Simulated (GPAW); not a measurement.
# Calculated records

```
! title: O K ELNES/XANES of Ti2MnO4 (Fd-3m) from DFT
! method: X-ray absorption from dipole matrix elements to empty bands, plane-wave PAW LDA+U (and 1 further level or step)
! program: GPAW 26.7.0
! settings of one run: Hubbard u Mn: 4 eV, absorber element O, edge K, core hole XCH, cutoff 500 eV, 3×3×3 k-mesh, smearing width 0.1 eV, collinear spin, charge keyword -1 e, hole distance 6.121 Å, k mesh spectrum 4×4×4, empty bands 129, core width tabulated 0.1559 eV, starting moments on Mn, summing to 0 μB
! cost: 5 runs, 12 min in all on 4 MPI ranks of Arm Neoverse V2, shared host (the runs of this entry)
! notes: The unit cell’s mesh shows no gap over 0.35 eV. That is right for a metallic compound; for a small-gap or correlated insulator it would be the fault of the functional or of the assumed magnetic order, and the hole would be screened too well. The holes are only 6.1 Å apart, so the shape is probably not converged with cell size; no larger cell was run here. The mesh is coarse (0.31 Å⁻¹ between points), so small maxima may be mesh ripples. The structure is a computed Materials Project entry and may be a hypothetical form.
! absorber and edge: O K, atom 7 of the ground-state input (counted from 1)
! surroundings: 1 Mn at 2.04 Å and 3 Ti at 2.07 Å (distorted tetrahedral, site symmetry 3m)
! highest intensity below 16 eV: 2.9 eV above the zero, height 2.59
! photon energy of the zero (spin-polarised hole, raw): 526.4 eV (LDA puts this hole about 4 eV below PBE, itself good to a few eV)
CELL_PARAMETERS angstrom
0.00000 4.32801 4.32801
4.32801 0.00000 4.32801
4.32801 4.32801 0.00000
ATOMIC_POSITIONS crystal
Mn 0.50000 0.50000 0.50000
Mn 0.75000 0.75000 0.75000
Ti 0.12500 0.62500 0.12500
Ti 0.12500 0.12500 0.12500
Ti 0.12500 0.12500 0.62500
Ti 0.62500 0.12500 0.12500
O 0.88633 0.34102 0.88633
O 0.36367 0.36367 0.36367
O 0.88633 0.88633 0.34102
O 0.36367 0.36367 0.90898
O 0.36367 0.90898 0.36367
O 0.34102 0.88633 0.88633
O 0.88633 0.88633 0.88633
O 0.90898 0.36367 0.36367
```

[Logs are printed without paths, hosts, clocks, repeated set-up lines and the standing remarks that a program may print on its own settings, such as how far it seeks lower states.]

[Hosts, paths, dates, database ids (printed as entryN), source tags and the programs' standing remarks are cut or masked in the printed files.]

[Lists of maxima count a maximum above −3 eV only where it reaches 4 % of the highest in the window and stands out from its surroundings by 2 % of it (1.5 % where it reaches 55 %); shoulders and weaker maxima are passed over, and of the rest the first, up to two pre-edge ones and the few strongest are named.]
